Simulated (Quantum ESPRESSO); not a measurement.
## KTaO3 (Pm-3m): potentials for phonons

Wanted: the same phonon run on KTaO3 (Pm-3m) at several levels.

Method: DFT LDA, scalar-relativistic, plane waves, PseudoDojo norm-conserving pseudopotentials, in Quantum ESPRESSO 7.5.

## (1) Set-up

It takes space group Pm-3m (No. 221, cubic). Conventional cell: a = 3.988 Å, b = 3.988 Å, c = 3.988 Å, α = 90.00°, β = 90.00°, γ = 90.00°. Nearest to K lie 12 O at 2.82 Å. Nearest to Ta lie 6 O at 1.99 Å. O has 2 Ta at 1.99 Å and 4 K at 2.82 Å nearest. Farther neighbours and most contacts between anions are not listed.

## (2) A probe with smearing

A cheap run with smearing and empty bands tells whether the crystal has a gap, which decides between fixed occupations and smearing later on.

Input file probe.in:

```
 &control
    calculation='scf',
    prefix='x',
    outdir='./tmp',
    pseudo_dir='./pseudo',
    tprnfor=.true.,
    tstress=.true.,
    verbosity='high',
 /
 &system
    ibrav=1,
    celldm(1)=7.5367947,
    nat=5,
    ntyp=3,
    ecutwfc=84.0,
    occupations='smearing',
    smearing='gaussian',
    degauss=0.01,
 /
 &electrons
    conv_thr=1.0d-07,
    mixing_beta=0.7,
    electron_maxstep=100,
 /
ATOMIC_SPECIES
 K      39.0983  K.upf
 Ta    180.9479  Ta.upf
 O      15.9990  O.upf
ATOMIC_POSITIONS crystal
 K      0.500000000   0.500000000   0.500000000
 Ta     0.000000000   0.000000000   0.000000000
 O      0.500000000   0.000000000   0.000000000
 O      0.000000000   0.500000000   0.000000000
 O      0.000000000   0.000000000   0.500000000
K_POINTS automatic
 4 4 4 0 0 0
```

Command:

```
$ OMP_NUM_THREADS=1 mpirun -n 4 pw.x -nk 4 -in probe.in > probe.out
```

The program printed:

```text
[banners, grids, parts of the stress and lines that vanish by symmetry left out]
Program PWSCF v.7.5
     bravais-lattice index     =            1
     lattice parameter (alat)  =       7.5368  a.u.
[...]
kinetic-energy cutoff     =      84.0000  Ry
     charge density cutoff     =     336.0000  Ry
     scf convergence threshold =      1.0E-07
[...]
Exchange-correlation= SLA  PW   NOGX NOGC
                           (   1   4   0   0   0   0   0)
[...]
48 Sym. Ops., with inversion, found
[...]
(     0          1          0      )
                  (     0          0          1      )
[...]
(  0.0000000  1.0000000  0.0000000 )
                  (  0.0000000  0.0000000  1.0000000 )
[...]
(     0         -1          0      )
                  (     0          0          1      )
[...]
( -1.0000000  0.0000000  0.0000000 )
                  (  0.0000000  1.0000000  0.0000000 )
[...]
number of k points=    10  Gaussian smearing, width (Ry)=  0.0100
[...]
End of self-consistent calculation
[...]
the Fermi energy is     9.2972 ev
!    total energy              =    -289.77281902 Ry
[...]
convergence has been achieved in   8 iterations
[...]
atom    1 type  1   force =     0.00000000    0.00000000    0.00000000
     atom    2 type  2   force =     0.00000000    0.00000000    0.00000000
     atom    3 type  3   force =     0.00000000    0.00000000    0.00000000
     atom    4 type  3   force =     0.00000000    0.00000000    0.00000000
     atom    5 type  3   force =     0.00000000    0.00000000    0.00000000
[...]
Total force =     0.000000     Total SCF correction =     0.000000
[...]
total   stress  (Ry/bohr**3)                   (kbar)     P=      -76.04
[...]
XML data file, charge density, pseudopotentials, collected wavefunctions

   JOB DONE.
```

Run time: 6.8 s. Hardware: 4 MPI ranks of Arm Neoverse V1, shared host; 27 s of CPU time.

Read from the output:

```yaml
volume_per_atom: 12.69 Å³
pressure: -7.604 GPa
gap_on_the_k_mesh: 2.071 eV
```

A gap of 2.1 eV opens on this mesh, so the crystal is taken as an insulator; the start stands at -7.6 GPa.

## (3) Relaxing the cell and atoms

The relaxation runs at a cutoff a fifth above that of the response, since stress converges more slowly with the basis than frequencies do. Forces and stress are brought to rest with tight thresholds.

Input file relax.in:

```
 &control
    calculation='vc-relax',
    prefix='x',
    outdir='./tmp',
    pseudo_dir='./pseudo',
    tprnfor=.true.,
    tstress=.true.,
    forc_conv_thr=2.0d-05,
    etot_conv_thr=1.0d-07,
    nstep=40,
 /
 &system
    ibrav=1,
    celldm(1)=7.5367947,
    nat=5,
    ntyp=3,
    ecutwfc=101,
    occupations='fixed',
    nbnd=22,
 /
 &electrons
    conv_thr=1.0d-11,
    mixing_beta=0.7,
    electron_maxstep=100,
 /
 &ions
 /
 &cell
    press_conv_thr=0.2,
 /
ATOMIC_SPECIES
 K      39.0983  K.upf
 Ta    180.9479  Ta.upf
 O      15.9990  O.upf
ATOMIC_POSITIONS crystal
 K      0.500000000   0.500000000   0.500000000
 Ta     0.000000000   0.000000000   0.000000000
 O      0.500000000   0.000000000   0.000000000
 O      0.000000000   0.500000000   0.000000000
 O      0.000000000   0.000000000   0.500000000
K_POINTS automatic
 6 6 6 0 0 0
```

Command:

```
$ OMP_NUM_THREADS=1 mpirun -n 4 pw.x -nk 4 -in relax.in > relax.out
```

The program printed:

```text
[banners, grids, parts of the stress and lines that vanish by symmetry left out]
[banner, memory and clock lines left out]
Program PWSCF v.7.5

[...]
kinetic-energy cutoff     =     101.0000  Ry
     charge density cutoff     =     404.0000  Ry
     scf convergence threshold =      1.0E-11
[...]
energy convergence thresh.=      1.0E-07
     force convergence thresh. =      2.0E-05
     press convergence thresh. =      2.0E-01
     Exchange-correlation= SLA  PW   NOGX NOGC
                           (   1   4   0   0   0   0   0)
[...]
48 Sym. Ops., with inversion, found
[...]
number of k points=    20
[...]
End of self-consistent calculation
[...]
highest occupied, lowest unoccupied level (ev):     8.3724   10.4596
!    total energy              =    -289.77468388 Ry
[...]
convergence has been achieved in  16 iterations
[...]
atom    1 type  1   force =     0.00000000    0.00000000    0.00000000
     atom    2 type  2   force =     0.00000000    0.00000000    0.00000000
     atom    3 type  3   force =     0.00000000    0.00000000    0.00000000
     atom    4 type  3   force =     0.00000000    0.00000000    0.00000000
     atom    5 type  3   force =     0.00000000    0.00000000    0.00000000
     Total force =     0.000000     Total SCF correction =     0.000000
[...]
total   stress  (Ry/bohr**3)                   (kbar)     P=      -76.34
[...]
number of bfgs steps    =   0
[...]
CELL_PARAMETERS (alat=  7.53679470)
[...]
ATOMIC_POSITIONS (crystal)
K                0.5000000000        0.5000000000        0.5000000000
Ta               0.0000000000        0.0000000000        0.0000000000
O                0.5000000000        0.0000000000        0.0000000000
O                0.0000000000        0.5000000000        0.0000000000
[...]
New effective cutoffs (rho, wfc):  414.48  103.64
[...]
End of self-consistent calculation
[...]
highest occupied, lowest unoccupied level (ev):     8.9195   11.0883
!    total energy              =    -289.77892343 Ry
[...]
convergence has been achieved in  11 iterations
[...]
atom    1 type  1   force =     0.00000000    0.00000000    0.00000000
     atom    2 type  2   force =     0.00000000    0.00000000    0.00000000
     atom    3 type  3   force =     0.00000000    0.00000000    0.00000000
     atom    4 type  3   force =     0.00000000    0.00000000    0.00000000
     atom    5 type  3   force =     0.00000000    0.00000000    0.00000000
     Total force =     0.000000     Total SCF correction =     0.000000
[...]
total   stress  (Ry/bohr**3)                   (kbar)     P=        3.39
[...]
number of bfgs steps    =   1
[...]
CELL_PARAMETERS (alat=  7.53679470)
[...]
ATOMIC_POSITIONS (crystal)
[...]
New effective cutoffs (rho, wfc):  414.03  103.53
[...]
End of self-consistent calculation
[...]
highest occupied, lowest unoccupied level (ev):     8.8963   11.0617
!    total energy              =    -289.77893065 Ry
[...]
convergence has been achieved in  10 iterations
[...]
atom    1 type  1   force =     0.00000000    0.00000000    0.00000000
     atom    2 type  2   force =     0.00000000    0.00000000    0.00000000
     atom    3 type  3   force =     0.00000000    0.00000000    0.00000000
     atom    4 type  3   force =     0.00000000    0.00000000    0.00000000
[...]
Total force =     0.000000     Total SCF correction =     0.000000
[...]
total   stress  (Ry/bohr**3)                   (kbar)     P=       -0.23
[...]
number of bfgs steps    =   2
[...]
CELL_PARAMETERS (alat=  7.53679470)
[...]
ATOMIC_POSITIONS (crystal)
[...]
New effective cutoffs (rho, wfc):  414.06  103.53
[...]
End of self-consistent calculation
[...]
highest occupied, lowest unoccupied level (ev):     8.8978   11.0634
!    total energy              =    -289.77893068 Ry
[...]
convergence has been achieved in   6 iterations
[...]
atom    3 type  3   force =     0.00000000    0.00000000    0.00000000
     atom    4 type  3   force =     0.00000000    0.00000000    0.00000000
     atom    5 type  3   force =     0.00000000    0.00000000    0.00000000
     Total force =     0.000000     Total SCF correction =     0.000000
[...]
total   stress  (Ry/bohr**3)                   (kbar)     P=       -0.00
[...]
bfgs converged in   4 scf cycles and   3 bfgs steps
[...]
End of BFGS Geometry Optimization
     Final enthalpy           =    -289.7789306780 Ry
     File ./tmp/x.bfgs deleted, as requested
[...]
CELL_PARAMETERS (alat=  7.53679470)
[...]
ATOMIC_POSITIONS (crystal)
[...]
O                0.0000000000        0.5000000000        0.0000000000
O                0.0000000000        0.0000000000        0.5000000000
[...]
Final scf calculation at the relaxed structure.
[...]
kinetic-energy cutoff     =     101.0000  Ry
     charge density cutoff     =     404.0000  Ry
     scf convergence threshold =      1.0E-13
[...]
press convergence thresh. =      2.0E-01
     Exchange-correlation= SLA  PW   NOGX NOGC
                           (   1   4   0   0   0   0   0)
[...]
48 Sym. Ops., with inversion, found
[...]
number of k points=    20
[...]
End of self-consistent calculation
[...]
highest occupied, lowest unoccupied level (ev):     8.8978   11.0634
!    total energy              =    -289.77892190 Ry
[...]
convergence has been achieved in  18 iterations
[...]
atom    1 type  1   force =     0.00000000    0.00000000    0.00000000
     atom    2 type  2   force =     0.00000000    0.00000000    0.00000000
     atom    3 type  3   force =     0.00000000    0.00000000    0.00000000
     atom    4 type  3   force =     0.00000000    0.00000000    0.00000000
     atom    5 type  3   force =     0.00000000    0.00000000    0.00000000
     Total force =     0.000000     Total SCF correction =     0.000000
[...]
total   stress  (Ry/bohr**3)                   (kbar)     P=       -0.01
[...]
XML data file, charge density, pseudopotentials, collected wavefunctions
```

Run time: 92 s. Hardware: 4 MPI ranks.

The steps of the relaxation:

```
step  energy less that of the first step (eV)  largest force (eV/Å)  pressure (GPa)  volume (Å³)
   1                                   0.0000                0.0000           -7.63        63.44
   2                                  -0.0577                0.0000            0.34        61.00
   3                                  -0.0578                0.0000           -0.02        61.10
   4                                  -0.0578                0.0000            0.00        61.10
   5                                  -0.0577                0.0000            0.00        61.10
```

```
conventional cell, symmetrised  before  after  change
                         a (Å)   3.988  3.939  -1.2 %
                         b (Å)   3.988  3.939  -1.2 %
                         c (Å)   3.988  3.939  -1.2 %
              volume (Å³/atom)   12.69  12.22  -3.7 %
```

Final coordinates:

```cif
data_structure
_symmetry_space_group_name_H-M 'P 1'
_symmetry_Int_Tables_number 1
_cell_length_a 3.9386
_cell_length_b 3.9386
_cell_length_c 3.9386
_cell_angle_alpha 90.000
_cell_angle_beta 90.000
_cell_angle_gamma 90.000
_cell_volume 61.10
loop_
_atom_site_label
_atom_site_type_symbol
_atom_site_fract_x
_atom_site_fract_y
_atom_site_fract_z
_atom_site_occupancy
K1 K 0.50000 0.50000 0.50000 1
Ta2 Ta 0.00000 0.00000 0.00000 1
O3 O 0.50000 0.00000 0.00000 1
O4 O 0.00000 0.50000 0.00000 1
O5 O 0.00000 0.00000 0.50000 1
```

The last row of the table of steps is pw.x's closing run on a basis chosen anew for the final cell, so its energy can jump.

This step gave:

```
volume per atom   : 12.22 Å³
pressure          : -0.001 GPa
gap on the k-mesh : 2.166 eV
```

The volume changes by -3.7 % from the cell with which this run began.

## (4) Ground state

The response is built on this ground state, so it is converged far tighter than an energy would need. With a gap, occupations are fixed, which also allows the response to an electric field.

Input file scf.in:

```
 &control
    calculation='scf',
    prefix='x',
    outdir='./tmp',
    pseudo_dir='./pseudo',
    tprnfor=.true.,
    tstress=.true.,
 /
 &system
    ibrav=1,
    celldm(1)=7.44281436,
    nat=5,
    ntyp=3,
    ecutwfc=84.0,
    occupations='fixed',
    nbnd=22,
 /
 &electrons
    conv_thr=1.0d-12,
    mixing_beta=0.7,
    electron_maxstep=100,
 /
ATOMIC_SPECIES
 K      39.0983  K.upf
 Ta    180.9479  Ta.upf
 O      15.9990  O.upf
ATOMIC_POSITIONS crystal
 K      0.500000000   0.500000000   0.500000000
 Ta     0.000000000   0.000000000   0.000000000
 O      0.500000000   0.000000000   0.000000000
 O      0.000000000   0.500000000   0.000000000
 O      0.000000000   0.000000000   0.500000000
K_POINTS automatic
 6 6 6 0 0 0
```

Command:

```
$ OMP_NUM_THREADS=1 mpirun -n 4 pw.x -nk 4 -in scf.in > scf.out
```

The program printed:

```text
[banners, grids, parts of the stress and lines that vanish by symmetry left out]
[banner, memory and clock lines left out]
Program PWSCF v.7.5

[...]
kinetic-energy cutoff     =      84.0000  Ry
     charge density cutoff     =     336.0000  Ry
     scf convergence threshold =      1.0E-12
[...]
Exchange-correlation= SLA  PW   NOGX NOGC
                           (   1   4   0   0   0   0   0)
[...]
48 Sym. Ops., with inversion, found
[...]
number of k points=    20
[...]
End of self-consistent calculation
[...]
highest occupied, lowest unoccupied level (ev):     8.8977   11.0634
!    total energy              =    -289.77882468 Ry
[...]
convergence has been achieved in  19 iterations
[...]
atom    1 type  1   force =     0.00000000    0.00000000    0.00000000
     atom    2 type  2   force =     0.00000000    0.00000000    0.00000000
     atom    3 type  3   force =     0.00000000    0.00000000    0.00000000
     atom    4 type  3   force =     0.00000000    0.00000000    0.00000000
     atom    5 type  3   force =     0.00000000    0.00000000    0.00000000
     Total force =     0.000000     Total SCF correction =     0.000000
[...]
total   stress  (Ry/bohr**3)                   (kbar)     P=       -0.29
[...]
XML data file, charge density, pseudopotentials, collected wavefunctions
```

It took 22 s on 4 MPI ranks; 87 s of CPU time.

Numbers from this step:

```
pressure : -0.02900 GPa
```

The cell stands at -0.029 GPa, close enough for phonons.

(Continued in part 2 of 3.)

[Host names and launcher messages were left out of these logs when they were recorded.]

[Logs are printed without paths, hosts, clocks, repeated set-up lines and the standing remarks that a program may print on its own settings, such as how far it seeks lower states.]

[Hosts, paths, dates, database ids (printed as entryN), source tags and the programs' standing remarks are cut or masked in the printed files.]
